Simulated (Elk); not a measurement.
An input for Elk 11.2.3 (patched build) (MgSe (F-43m)):

```
tasks
  185
  186
  187

xctype
  3

rgkmax
  8.5

gmaxvr
  18.0

lmaxapw
  10

lmaxo
  8

nxlo
  2

lorbcnd
  .true.

autolinengy
  .true.

tshift
  .false.

ngridk
  6 6 6

vkloff
  0.05 0.15 0.25

nempty
  10

swidth
  0.00551

scissor
  0.06358

gmaxrf
  2.5

wplot
  262 100 0
  0.0 0.4826

optcomp
  1 1
  2 2
  3 3

nvbse
  2

ncbse
  2

sppath
  './'

avec
  0.0000000000 5.6104602259 5.6104602259
  5.6104602259 0.0000000000 5.6104602259
  5.6104602259 5.6104602259 -0.0000000000

atoms
  2
  'Mg.in'
  1
  0.0000000000 0.0000000000 0.0000000000
  'Se.in'
  1
  0.2500000000 0.2500000000 0.2500000000
```

```sh
OMP_NUM_THREADS=8 elk > log
```

Question: Estimate wall time and host memory on 8 threads of Arm Neoverse V1, shared host.

It took 2.7 min; on shared hardware allow 81 s to 5.4 min. Peak host memory was 0.22 GiB.

The kernel grows as the square of the matrix size, and full diagonalisation as its cube.

[Paths, hosts, dates, memory and timing lines, banners, echoed tables and standing remarks are left out of the program output.]

[Logs are printed without paths, hosts, clocks, repeated set-up lines and the standing remarks that a program may print on its own settings, such as how far it seeks lower states.]

[Runs of the session that timed out or met a known fault of the program may be left out.]

[Hosts, paths, dates, database ids (printed as entryN), source tags and the programs' standing remarks are cut or masked in the printed files.]
